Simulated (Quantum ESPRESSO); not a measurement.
# CaS (Oldhamite): from Born charge to LO-TO splitting

How high does the longitudinal optical mode of CaS (Oldhamite) lie, given the transverse one, the Born charge and ε∞?

Calculated with Quantum ESPRESSO 7.5; DFT LDA, scalar-relativistic, plane waves, PseudoDojo stringent norm-conserving pseudopotentials.

The database entry behind the starting cell differs from later determinations by our own check (0.1 to 0.3 % short, probably kX units), so it need not match the best structure at ambient conditions.

**1. The relaxed structure**

It takes space group Fm-3m (No. 225, cubic). The conventional cell has a = 5.562 Å, b = 5.562 Å, c = 5.562 Å, α = 90.00°, β = 90.00°, γ = 90.00°. Nearest to Ca lie 6 S at 2.78 Å. Nearest to S lie 6 Ca at 2.78 Å. Farther neighbours and most contacts between anions are not listed.

As a file:

```
CELL_PARAMETERS angstrom
-2.78110 0.00000 2.78110
0.00000 2.78110 2.78110
-2.78110 2.78110 0.00000
ATOMIC_POSITIONS crystal
Ca 0.00000 0.00000 0.00000
S 0.50000 0.50000 0.50000
```

This is the cell after its relaxation at this level of theory, not the database cell from which that began.

**2. What the response run gave**

A linear-response run on the relaxed cell, with the response to an electric field; only its zone-centre results are used. Cutoff 72 Ry, k mesh 8×8×8.

Log:

```text
[banners, grids, parts of the stress and lines that vanish by symmetry left out]
Program PHONON v.7.5
     Reading xml data from directory:

[...]
Exchange-correlation= PW
                           (   1   4   0   0   0   0   0)
[...]
(   8 q-points):
[...]
kinetic-energy cut-off    =      72.0000  Ry
     charge density cut-off    =     288.0000  Ry
     convergence threshold     =      1.0E-18
[...]
Exchange-correlation= PW
                           (   1   4   0   0   0   0   0)
[...]
q = (   0.0000000   0.0000000   0.0000000 )
     49 Sym.Ops. (with q -> -q+G )
     G cutoff =  402.9895  (  23973 G-vectors)     FFT grid: ( 45, 45, 45)
     number of k points=    29
[...]
Mode symmetry, O_h (m-3m)  point group:
[...]
Dielectric constant
[...]
End of electric fields calculation
          Dielectric constant in cartesian axis
          (       5.424893993      -0.000000000      -0.000000000 )
          (      -0.000000000       5.424893993       0.000000000 )
          (      -0.000000000       0.000000000       5.424893993 )
          Effective charges (d Force / dE) in cartesian axis without acoustic sum rule applied (asr)
           atom    1  Ca    Mean Z*:        2.35704
      Ex  (        2.35704        0.00000        0.00000 )
      Ey  (        0.00000        2.35704       -0.00000 )
      Ez  (        0.00000       -0.00000        2.35704 )
           atom    2  S     Mean Z*:       -2.36082
      Ex  (       -2.36082        0.00000        0.00000 )
      Ey  (        0.00000       -2.36082       -0.00000 )
      Ez  (        0.00000       -0.00000       -2.36082 )
          Effective charges Sum: Mean:       -0.00378
[...]
Effective charges (d Force / dE) in cartesian axis with asr applied:
           atom    1  Ca    Mean Z*:        2.35893
[...]
atom    2  S     Mean Z*:       -2.35893
[...]
Representation #   1 modes #   1   2   3
[...]
End of self-consistent calculation
     Convergence has been achieved
     Representation #   2 modes #   4   5   6
[...]
End of self-consistent calculation
     Convergence has been achieved
[...]
Dielectric constant in cartesian axis
          (       5.424893993      -0.000000000      -0.000000000 )
          (      -0.000000000       5.424893993       0.000000000 )
          (      -0.000000000       0.000000000       5.424893993 )
          Effective charges (d Force / dE) in cartesian axis without acoustic sum rule applied (asr)
           atom    1  Ca    Mean Z*:        2.35704
[...]
Mode symmetry, C_s (m)     point group:
[...]
q = (    0.530330086  -0.176776695   0.530330086 )
[...]
Mode symmetry, C_s (m)     point group:
     freq (   1-   1) =        143.6  [cm-1]   --> A''
     freq (   2-   2) =        169.1  [cm-1]   --> A'
     freq (   3-   3) =        202.9  [cm-1]   --> A'
     freq (   4-   4) =        235.0  [cm-1]   --> A''
     freq (   5-   5) =        251.4  [cm-1]   --> A'
     freq (   6-   6) =        273.4  [cm-1]   --> A'
[...]
Mode symmetry, C_2v (mm2)  point group:
[...]
q = (    0.353553391   0.000000000   0.353553391 )
[...]
Mode symmetry, C_2v (mm2)  point group:
     freq (   1-   1) =        133.9  [cm-1]   --> B_2  D_4  S_4
     freq (   2-   2) =        169.8  [cm-1]   --> B_1  D_3  S_3
     freq (   3-   3) =        212.0  [cm-1]   --> B_1  D_3  S_3
     freq (   4-   4) =        227.7  [cm-1]   --> A_1  D_1  S_1
     freq (   5-   5) =        255.5  [cm-1]   --> B_2  D_4  S_4
     freq (   6-   6) =        281.9  [cm-1]   --> A_1  D_1  S_1
[...]
Mode symmetry, D_4h(4/mmm) point group:
[...]
Convergence has been achieved
[...]
Convergence has been achieved
[...]
Convergence has been achieved
[...]
Convergence has been achieved
[...]
q = (    0.000000000  -0.707106781   0.000000000 )
[...]
freq (    5) =       7.503315 [THz] =     250.283641 [cm-1]
     freq (    6) =       8.008156 [THz] =     267.123316 [cm-1]
[...]
Mode symmetry, D_4h(4/mmm) point group:
     freq (   1-   2) =        122.3  [cm-1]   --> E_u  X_5' M_5'
     freq (   3-   3) =        185.2  [cm-1]   --> A_2u X_4' M_4'
     freq (   4-   5) =        250.3  [cm-1]   --> E_u  X_5' M_5'
     freq (   6-   6) =        267.1  [cm-1]   --> A_2u X_4' M_4'
[...]
Mode symmetry, D_2d (-42m) point group:
[...]
Representation #   1 mode #   1
[...]
Convergence has been achieved
     Representation #   2 mode #   2
[...]
Convergence has been achieved
     Representation #   3 modes #   3   4
[...]
End of self-consistent calculation
     Convergence has been achieved
     Representation #   4 modes #   5   6
[...]
End of self-consistent calculation
     Convergence has been achieved
[...]
q = (   -0.353553391  -0.707106781   0.000000000 )
[...]
freq (    1) =       4.823342 [THz] =     160.889356 [cm-1]
     freq (    2) =       4.823342 [THz] =     160.889356 [cm-1]
     freq (    3) =       6.175128 [THz] =     205.980090 [cm-1]
     freq (    4) =       6.944500 [THz] =     231.643578 [cm-1]
     freq (    5) =       7.806617 [THz] =     260.400709 [cm-1]
     freq (    6) =       7.806617 [THz] =     260.400709 [cm-1]
[...]
Mode symmetry, D_2d (-42m) point group:
     freq (   1-   2) =        160.9  [cm-1]   --> E    X_5  W_3
     freq (   3-   3) =        206.0  [cm-1]   --> B_2  X_3  W_2
     freq (   4-   4) =        231.6  [cm-1]   --> A_1  X_1  W_1
     freq (   5-   6) =        260.4  [cm-1]   --> E    X_5  W_3

   JOB DONE.
```

| quantity | value |
| --- | --- |
| cell volume Ω (Å³) | 43.021 |
| mass of Ca (u) | 40.078 |
| mass of S (u) | 32.060 |
| Born charge of Ca, raw (e) | 2.357 |
| Born charge of S, raw (e) | -2.361 |
| ε∞ | 5.425 |
| ω(TO) after the sum rule (cm⁻¹) | 242.6 |

**3. The calculation**

The charges must sum to zero over the cell; taking off their mean, -0.002 e, leaves Z* = 2.359 e on Ca. In the polar mode Ca moves against S, so the reduced mass is μ = 40.08 × 32.06 / 72.14 = 17.812 u.

A longitudinal wave builds up a field that adds to the restoring force: ω(LO)² = ω(TO)² + 4π Z*² / (μ Ω ε∞), in Hartree atomic units. With μ = 32469 electron masses and Ω = 290.32 bohr³ the second term is 1.3674e-06 Ha², or 65866 cm⁻² (1 Ha = 219474.6 cm⁻¹).

So ω(LO) = √(58845 + 65866) = 353.1 cm⁻¹, and by the Lyddane-Sachs-Teller relation ε₀ = ε∞ (ω(LO)/ω(TO))² = 11.50.

**4. Check against the program**

The analysis program adds the same non-analytic term to the full matrix, here for q along (1 0 0).

Log:

```text
[banner, memory and clock lines left out]
Program DYNMAT v.7.5

     Reading Dynamical Matrix from file x.dyn1
     ...Force constants read
     ...epsilon and Z* read

     Polarizability (A^3 units)
     multiply by 0.404046 for Clausius-Mossotti correction
        15.148616   -0.000000   -0.000000
        -0.000000   15.148616    0.000000
        -0.000000    0.000000   15.148616

     IR activities are in (D/A)^2/amu units

# mode   [cm-1]    [THz]      IR
    1     -0.00   -0.0000    0.0000
    2      0.00    0.0000    0.0000
    3      0.00    0.0000    0.0000
    4    242.58    7.2723    7.2076
    5    242.58    7.2723    7.2076
    6    353.15   10.5870    7.2076
```

ε₀ comes from the program's run without a direction of q.

| quantity | by hand | program |
| --- | --- | --- |
| ω(LO) (cm⁻¹) | 353.1 | 353.1 |
| ε₀ | 11.50 | 11.50 |

**5. Summary of results**

| Item | Value |
| --- | --- |
| TO mode | 242.6 cm⁻¹ |
| LO mode | 353.1 cm⁻¹ |
| static dielectric constant | 11.50 |

**Reading.** The LO mode of CaS (Oldhamite) lies at 353 cm⁻¹, 111 cm⁻¹ above the TO mode; the formula meets the program within 0.1 cm⁻¹, as it must for a cubic crystal with one polar mode. ω(LO)² − ω(TO)² goes with Z*²/ε∞: an error of 5 % in ε∞ would move the LO mode by 4.5 cm⁻¹, and semilocal functionals tend to overestimate ε∞. These are harmonic values at zero temperature, at the volume of this functional, for the structure held cubic; stability elsewhere in the zone is no part of this calculation.

Wall times in the study that this comes from, which may hold more runs than are used here (LDA, CaS, 2 atoms, k-mesh 8×8×8, cutoff 72 Ry), on shared hosts:

| program | run | q-mesh | hardware | runs | wall time |
| --- | --- | --- | --- | --- | --- |
| Quantum ESPRESSO's pw.x | SCF | – | 4 MPI ranks of Arm Neoverse V2 | 1 | 7.9 s |
| Quantum ESPRESSO's ph.x | phonons by linear response | 4×4×4 | 4 MPI ranks of Arm Neoverse V2 | 1 | 46 min |
| Quantum ESPRESSO's dynmat.x | zone-centre modes, IR and Raman | – | 1 thread of Arm Neoverse V2 | 2 | 0.45 s each |

Each time is that of one step. Some steps read the files of earlier runs, which need not all be listed here.

[Host names and launcher messages were left out of these logs when they were recorded.]

[Logs are printed without paths, hosts, clocks, repeated set-up lines and the standing remarks that a program may print on its own settings, such as how far it seeks lower states.]

[Hosts, paths, dates, database ids (printed as entryN), source tags and the programs' standing remarks are cut or masked in the printed files.]
